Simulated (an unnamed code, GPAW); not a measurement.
## CrTeSe (model structure): what the settings do to the optical spectrum

Aim: to see which settings the spectrum of CrTeSe (model structure) depends on. The cell was made here by substitution or stacking, whether or not such a phase is known. The cell is first relaxed with the unnamed code.

Calculated with GPAW 26.7.0; DFT, LDA, plane-wave PAW (GPAW data sets), scalar-relativistic, RPA, optical limit.

Most raw output is cut from this account.

## (1) Starting point

The cell holds 3 atoms: 1 Te, 1 Se and 1 Cr. Cell: a = 3.712 Å, b = 3.712 Å, c = 29.707 Å, α = 90.0°, β = 90.0°, γ = 120.0°. The Te of the upper face replaced by Se in a single layer of CrTe2. Vacuum lies along c. The height across the vacuum is the one that the program set for its solve, not the one typed.

## (2) Relaxation

The structure was built or cut out here, so it is relaxed before any spectrum is computed.

This step: DFT, LDA, plane-wave PAW, default files, scalar-relativistic, relaxation (unnamed code).

The input, input.yaml:

```yaml
crystal:
  lattice:
    - [3.7124528293, 2.9e-09, 0.0]
    - [-1.8562264172, 3.2150784591, 0.0]
    - [0.0, 0.0, 19.07343433]
  atoms:
    - { symbol: Te, position: [0.0, 0.0, 0.42257662] }
    - { symbol: Se, position: [0.6666666667, 0.3333333333, 0.57742338] }
    - { symbol: Cr, position: [0.3333333333, 0.6666666667, 0.5], spin: 3.0 }
  periodic: [true, true, false]
magnetization:
  spin_polarized: true
kpoints:
  mp_grid: { grid: [7, 7, 1] }
scf:
  occupations: { method: fermi_dirac, width: 0.05 }
hamiltonian:
  xc: lda
output:
  forces: true
  stress: true
relax:
  f_tol: 0.02
  max_steps: 50
  cell: {}
```

Command:

```console
> dft run input.yaml --threads 1 --pin off --max-ram 4096MiB --backend cpu --events-out ev --progress --plain --runs-dir out
```

Elapsed: 2.1 min, on 1 thread of Arm Neoverse V1, shared host; peak memory 0.57 GiB.

With the open boundary the program solves in a cell lengthened to 29.7 Å along the normal; volumes below are of that cell.

Relaxation path:

| step | energy less that of the first step (eV) | largest force component (eV/Å) | volume (Å³) |
| --- | --- | --- | --- |
| 1 | 0.0000 | 1.9016 | 354.58 |
| 2 | -0.4694 | 0.2505 | 326.09 |
| 3 | -0.4982 | 0.4053 | 307.63 |
| 4 | -0.5053 | 0.0734 | 309.25 |
| 5 | -0.5055 | 0.0251 | 309.47 |
| 6 | -0.5056 | 0.0006 | 309.66 |
| 7* | -0.5035 | 0.0007 | 309.66 |

Relaxation steps marked * repeat the geometry before them on a plane-wave basis chosen anew for their cell, so energy and pressure can jump there.

The run keeps the 6 symmetry operations that it works with, so distortions that break them were not tested.

| cell as run | before | after | change |
| --- | --- | --- | --- |
| a (Å) | 3.712 | 3.469 | -6.5 % |
| b (Å) | 3.712 | 3.469 | -6.5 % |

The atoms that moved most (Å, along periodic axes as changes of fractional coordinates times the final cell, across vacuum about the mean position):

| atom | dx | dy | dz | length |
| --- | --- | --- | --- | --- |
| Cr3 | 0.000 | 0.000 | 0.161 | 0.161 |
| Te1 | 0.000 | 0.000 | -0.149 | 0.149 |
| Se2 | 0.000 | 0.000 | -0.013 | 0.013 |

Final coordinates:

```xyz
3
Lattice="3.4694 0.0000 0.0000 -1.7347 3.0046 0.0000 0.0000 0.0000 29.7069" Properties=species:S:1:pos:R:3
Te    0.0000    0.0000    7.9113
Se    1.7347    1.0015   11.0007
Cr    0.0000    2.0030    9.6981
```

The relaxation ends with a largest force component of 7.2e-4 eV/Å.

## (3) Ground state

The self-consistent density comes first; it also tells whether there is a gap, which decides the occupations and the need for a Drude term.

This step: DFT, LDA, plane-wave PAW (GPAW data sets), scalar-relativistic, ground state (GPAW 26.7.0).

The cell differs from the one that the last finished run ended in (c 29.707 → 19.073 Å).

The input, gs.py:

```python
from ase import Atoms
from ase.dft.bandgap import bandgap
from gpaw import GPAW, PW, FermiDirac

atoms = Atoms(['Te', 'Se', 'Cr'],
              cell=[[3.469364472114, 0.000000002707, 0.000000000000],
                    [-1.734682238401, 3.004557766484, 0.000000000000],
                    [0.000000000000, 0.000000000000, 19.073434330000]],
              scaled_positions=[[0.000000000000, 1.000000000000, 0.419013864600],
                                [0.666666666667, 0.333333333333, 0.580986135400],
                                [0.333333333333, 0.666666666667, 0.512692223900]],
              pbc=[True, True, False])
atoms.set_initial_magnetic_moments([0.0, 0.0, 3.0])
atoms.calc = GPAW(mode=PW(500), xc='LDA', kpts={'size': (7, 7, 1), 'gamma': True},
                  occupations=FermiDirac(0.05), maxiter=150, txt='gs.txt')
print('energy (eV)', atoms.get_potential_energy())
print('Fermi level (eV)', atoms.calc.get_fermi_level())
print('valence electrons', atoms.calc.get_number_of_electrons())
print('gap (eV)', bandgap(atoms.calc, output=None)[0])
print('direct gap (eV)', bandgap(atoms.calc, direct=True, output=None)[0])
print('moments', atoms.get_magnetic_moments().round(3).tolist())
atoms.calc.write('gs.gpw')
```

Command:

```console
> OMP_NUM_THREADS=1 python gs.py
```

Read-outs, printed or worked out from the files:

```
energy       : -19.13 eV
Fermi energy : -1.261 eV
electrons    : 18
site moments : -0.1, -0.067, 2.314 μB
```

There are states at the Fermi level within the smearing, so the occupations stay smeared and the carriers get a Drude term.

## (4) Bands for the response

At the fixed density, many empty bands are solved on the mesh of the response, since the spectrum sums over them.

This step: DFT, LDA, plane-wave PAW (GPAW data sets), scalar-relativistic, bands at fixed density (GPAW 26.7.0).

The input, nscf.py:

```python
from ase.dft.bandgap import bandgap
from gpaw import GPAW, FermiDirac

calc = GPAW('gs.gpw').fixed_density(kpts={'size': (30, 30, 1), 'gamma': True}, nbands=50, convergence={'bands': 44},
                                    occupations=FermiDirac(0.05), txt='nscf.txt')
print('gap (eV)', bandgap(calc, output=None)[0])
print('direct gap (eV)', bandgap(calc, direct=True, output=None)[0])
print('top band over the Fermi level (eV)', min(calc.get_eigenvalues(kpt=k)[43] for k in range(len(calc.get_ibz_k_points()))) - calc.get_fermi_level())
calc.write('full.gpw', mode='all')
```

Command:

```console
> OMP_NUM_THREADS=1 python nscf.py
```

## (5) Dielectric function, RPA

Local fields let the induced charge screen the field inside the cell, which as a rule lowers ε, most along directions where the density is uneven.

This step: DFT, LDA, plane-wave PAW (GPAW data sets), scalar-relativistic, RPA, optical limit (GPAW 26.7.0).

The input, df.py:

```python
from gpaw.response.df import DielectricFunction

df = DielectricFunction('full.gpw', frequencies={'type': 'nonlinear', 'domega0': 0.03, 'omega2': 8},
                        ecut=50,
                        eta=0.15,
                        nbands=44,
                        truncation='2D',
                        rate=0.03,
                        txt='df.txt')
for direction in ['x', 'z']:
    df.get_polarizability(xc='RPA', direction=direction, filename=f'df_{direction}.csv')
```

Command:

```console
> OMP_NUM_THREADS=1 python df.py
```

Read-outs, printed or worked out from the files:

| Property | Result |
| --- | --- |
| strongest absorbance peak | 9.756 eV |
| peak absorbance | 13.72 % |

The absorbance of the free sheet, E ∥ x has structure finer than the step of the table below, so its rows give means over 0.5 eV, whole bins alone (the curve runs from 0.305 to 15.9 eV). Peaks (eV: height): 2.39: 10.6, 4.38: 10.1, 7.61: 10.6, 9.75: 13.7, 13.69: 12.4.

The absorbance of the free sheet, E ∥ x by photon energy; means over each step:

photon energy (eV), absorbance of the free sheet, E ∥ x (%) and a bar from the least value:
```
      1.0        6.9 ###
      1.5        8.5 ##########
      2.0        8.4 #########
      2.5       10.2 ################
      3.0        9.4 #############
      3.5        8.9 ###########
      4.0        8.8 ##########
      4.5        9.5 #############
      5.0        7.9 #######
      5.5        7.3 #####
      6.0        6.2 
      6.5        6.7 ##
      7.0        9.5 ##############
      7.5       10.5 #################
      8.0        9.1 ############
      8.5        9.9 ###############
      9.0       12.1 ########################
      9.5       13.6 ##############################
     10.0       13.2 ############################
     10.5       11.4 #####################
     11.0        9.7 ##############
     11.5        8.9 ###########
     12.0        9.9 ###############
     12.5        9.9 ###############
     13.0       11.1 ####################
     13.5       12.1 ########################
     14.0       11.5 ######################
     14.5        9.8 ###############
     15.0        9.5 ##############
     15.5        8.8 ###########
```

## (6) Broadening, 0.3 eV

The broadening is typed; it stands in for lifetimes and for the finite mesh, and it sets peak heights.

df.py, as its differences from that of step 5:

```diff
@@ -4,3 +4,3 @@
                         ecut=50,
-                        eta=0.15,
+                        eta=0.3,
                         nbands=44,
@@ -9,3 +9,3 @@
                         txt='df.txt')
-for direction in ['x', 'z']:
+for direction in ['x']:
     df.get_polarizability(xc='RPA', direction=direction, filename=f'df_{direction}.csv')
```

Command:

```console
> OMP_NUM_THREADS=1 python df.py
```

This step gave:

| Quantity | Value |
| --- | --- |
| strongest absorbance peak | 9.677 eV |
| peak absorbance | 13.03 % |

The absorbance of the free sheet has structure finer than the step of the table below, so its rows give means over 0.5 eV, whole bins alone (the curve runs from 0.305 to 15.9 eV). Peaks (eV: height): base run 2.39: 10.6, 4.38: 10.1, 7.61: 10.6, 9.75: 13.7, 13.69: 12.4; broadening, 0.3 eV 2.47: 9.58, 9.68: 13.0, 13.60: 11.7.

The runs together. Absorbance of the free sheet against photon energy; means over each step:

| photon energy (eV) | base run (%) | broadening, 0.3 eV (%) |
| --- | --- | --- |
| 1.0 | 6.95 | 6.00 |
| 1.5 | 8.53 | 7.83 |
| 2.0 | 8.38 | 8.31 |
| 2.5 | 10.2 | 9.46 |
| 3.0 | 9.43 | 9.22 |
| 3.5 | 8.89 | 8.88 |
| 4.0 | 8.77 | 8.83 |
| 4.5 | 9.48 | 9.03 |
| 5.0 | 7.90 | 8.06 |
| 5.5 | 7.34 | 7.43 |
| 6.0 | 6.18 | 6.69 |
| 6.5 | 6.72 | 7.21 |
| 7.0 | 9.52 | 9.15 |
| 7.5 | 10.5 | 9.99 |
| 8.0 | 9.14 | 9.43 |
| 8.5 | 9.86 | 10.0 |
| 9.0 | 12.1 | 11.8 |
| 9.5 | 13.6 | 12.9 |
| 10.0 | 13.2 | 12.6 |
| 10.5 | 11.4 | 11.3 |
| 11.0 | 9.68 | 9.93 |
| 11.5 | 8.94 | 9.33 |
| 12.0 | 9.85 | 9.80 |
| 12.5 | 9.90 | 10.1 |
| 13.0 | 11.1 | 10.9 |
| 13.5 | 12.1 | 11.6 |
| 14.0 | 11.5 | 11.1 |
| 14.5 | 9.81 | 9.93 |
| 15.0 | 9.52 | 9.41 |
| 15.5 | 8.78 | 8.75 |

The strongest peak goes from 9.76 to 9.68 eV.

## (7) A changed input

In this try the input is made faulty on purpose, to show what that does.

The input, df.py:

```python
from gpaw.response.df import DielectricFunction

df = DielectricFunction('full.gpw', frequencies={'type': 'nonlinear', 'domega0': 0.03, 'omega2': 8},
                        ecut=50,
                        eta=0.15,
                        nbands=44,
                        rate=0.03,
                        txt='df.txt')
for direction in ['z']:
    df.get_dielectric_function(xc='RPA', direction=direction, filename=f'df_{direction}.csv')
```

Command:

```console
> OMP_NUM_THREADS=1 python df.py
```

The run finished. A setting was moved off its sound value on purpose, so it serves as a test and not as the result.

The fault put into the input: no Coulomb truncation for a sheet.

The base run's input doesn't have this fault.

## (8) Carrier damping, 0.01 eV

The Drude term's damping is changed.

The input, df.py:

```python
from gpaw.response.df import DielectricFunction

df = DielectricFunction('full.gpw', frequencies={'type': 'nonlinear', 'domega0': 0.03, 'omega2': 8},
                        ecut=50,
                        eta=0.15,
                        nbands=44,
                        truncation='2D',
                        rate=0.01,
                        txt='df.txt')
for direction in ['x']:
    df.get_polarizability(xc='RPA', direction=direction, filename=f'df_{direction}.csv')
```

Command:

```console
> OMP_NUM_THREADS=1 python df.py
```

Numbers from this step:

```
strongest absorbance peak : 9.757 eV
peak absorbance           : 13.72 %
```

The absorbance of the free sheet has structure finer than the step of the table below, so its rows give means over 0.5 eV, whole bins alone (the curve runs from 0.305 to 15.9 eV). Peaks (eV: height): base run 2.39: 10.6, 4.38: 10.1, 7.61: 10.6, 9.75: 13.7, 13.69: 12.4; carrier damping, 0.01 eV 2.39: 10.6, 4.38: 10.1, 7.61: 10.6, 9.75: 13.7, 13.69: 12.4.

The runs together. The absorbance of the free sheet by photon energy; means over each step:

| photon energy (eV) | base run (%) | carrier damping, 0.01 eV (%) |
| --- | --- | --- |
| 1.0 | 6.95 | 6.80 |
| 1.5 | 8.53 | 8.47 |
| 2.0 | 8.38 | 8.35 |
| 2.5 | 10.2 | 10.1 |
| 3.0 | 9.43 | 9.42 |
| 3.5 | 8.89 | 8.88 |
| 4.0 | 8.77 | 8.76 |
| 4.5 | 9.48 | 9.47 |
| 5.0 | 7.90 | 7.89 |
| 5.5 | 7.34 | 7.33 |
| 6.0 | 6.18 | 6.18 |
| 6.5 | 6.72 | 6.71 |
| 7.0 | 9.52 | 9.52 |
| 7.5 | 10.5 | 10.5 |
| 8.0 | 9.14 | 9.13 |
| 8.5 | 9.86 | 9.86 |
| 9.0 | 12.1 | 12.1 |
| 9.5 | 13.6 | 13.6 |
| 10.0 | 13.2 | 13.2 |
| 10.5 | 11.4 | 11.4 |
| 11.0 | 9.68 | 9.68 |
| 11.5 | 8.94 | 8.94 |
| 12.0 | 9.85 | 9.85 |
| 12.5 | 9.90 | 9.90 |
| 13.0 | 11.1 | 11.1 |
| 13.5 | 12.1 | 12.1 |
| 14.0 | 11.5 | 11.5 |
| 14.5 | 9.81 | 9.81 |
| 15.0 | 9.52 | 9.52 |
| 15.5 | 8.78 | 8.78 |

The strongest peak stays at 9.76 eV.

## (9) Local-field cutoff, 15 eV

The size of the dielectric matrix is changed.

The input, df.py:

```python
from gpaw.response.df import DielectricFunction

df = DielectricFunction('full.gpw', frequencies={'type': 'nonlinear', 'domega0': 0.03, 'omega2': 8},
                        ecut=15,
                        eta=0.15,
                        nbands=44,
                        truncation='2D',
                        rate=0.03,
                        txt='df.txt')
for direction in ['z']:
    df.get_polarizability(xc='RPA', direction=direction, filename=f'df_{direction}.csv')
```

Command:

```console
> OMP_NUM_THREADS=1 python df.py
```

The local-field cutoff is low, so local fields may not be converged.

The Im polarisability per area has structure finer than the step of the table below, so its rows give means over 0.5 eV, whole bins alone (the curve runs from 0.305 to 15.9 eV). Peaks (eV: height): base run 10.10: 1.69, 14.04: 1.66; local-field cutoff, 15 eV 9.48: 3.01.

The runs together. Table of Im polarisability per area by photon energy; means over each step:

| photon energy (eV) | base run (Å) | local-field cutoff, 15 eV (Å) |
| --- | --- | --- |
| 1.0 | 0.0144 | 0.0152 |
| 1.5 | 0.0295 | 0.0323 |
| 2.0 | 0.0367 | 0.0373 |
| 2.5 | 0.0492 | 0.0485 |
| 3.0 | 0.0526 | 0.0521 |
| 3.5 | 0.0449 | 0.0457 |
| 4.0 | 0.0443 | 0.0482 |
| 4.5 | 0.0580 | 0.0714 |
| 5.0 | 0.0844 | 0.108 |
| 5.5 | 0.102 | 0.127 |
| 6.0 | 0.146 | 0.191 |
| 6.5 | 0.213 | 0.282 |
| 7.0 | 0.255 | 0.368 |
| 7.5 | 0.333 | 0.505 |
| 8.0 | 0.447 | 0.733 |
| 8.5 | 0.491 | 1.07 |
| 9.0 | 0.846 | 2.42 |
| 9.5 | 1.32 | 2.89 |
| 10.0 | 1.63 | 2.23 |
| 10.5 | 1.60 | 1.86 |
| 11.0 | 1.47 | 1.58 |
| 11.5 | 1.46 | 1.54 |
| 12.0 | 1.38 | 1.53 |
| 12.5 | 1.38 | 1.31 |
| 13.0 | 1.24 | 1.23 |
| 13.5 | 1.45 | 1.12 |
| 14.0 | 1.61 | 0.867 |
| 14.5 | 1.33 | 0.654 |
| 15.0 | 1.01 | 0.540 |
| 15.5 | 0.875 | 0.498 |

## (10) Runs side by side

Missteps, static runs and runs along another axis are left out of this table.

The runs compared:

| no. | run | strongest absorbance peak (eV) |
| --- | --- | --- |
| 1 | dielectric function, RPA | 9.756 |
| 2 | broadening, 0.3 eV | 9.677 |
| 3 | carrier damping, 0.01 eV | 9.757 |

## (11) Outcome

| Quantity | Value |
| --- | --- |
| strongest absorbance peak | 9.76 eV |
| peak absorbance | 13.7 % |

What this shows: In the base run the highest peak of the absorbance, the carriers’ rise at the lowest energies apart, is 13.7 % of normally incident light, at 9.76 eV (E ∥ x, up to 16 eV). The carriers' damping of 0.03 eV is typed, not computed; it shapes the response at the lowest energies. Spin-orbit coupling is left out although heavy atoms are present. The magnetic state comes from one start and need not be the lowest. The sum runs over mesh points, so small or evenly spaced maxima can still be ripples of the mesh. The curves end at 16 eV, about where the summed bands run out. GPAW gives the polarisability directly, with the Coulomb interaction cut off across the sheet. In this version of GPAW the matrix elements of the optical limit are incomplete, which can lower ε − 1 by up to a tenth where first-row anions or d states rule, and shift it by more in d metals. GPAW's carrier term has the form −ωp²/(ω + i·rate)², which damps like twice the rate and fails at low energy, so the curves leave the lowest energies out.

[Machine, clock and banner lines and Python warnings are left out of the logs.]

[Logs are printed without paths, hosts, clocks, repeated set-up lines and the standing remarks that a program may print on its own settings, such as how far it seeks lower states.]

[Hosts, paths, dates, database ids (printed as entryN), source tags and the programs' standing remarks are cut or masked in the printed files.]
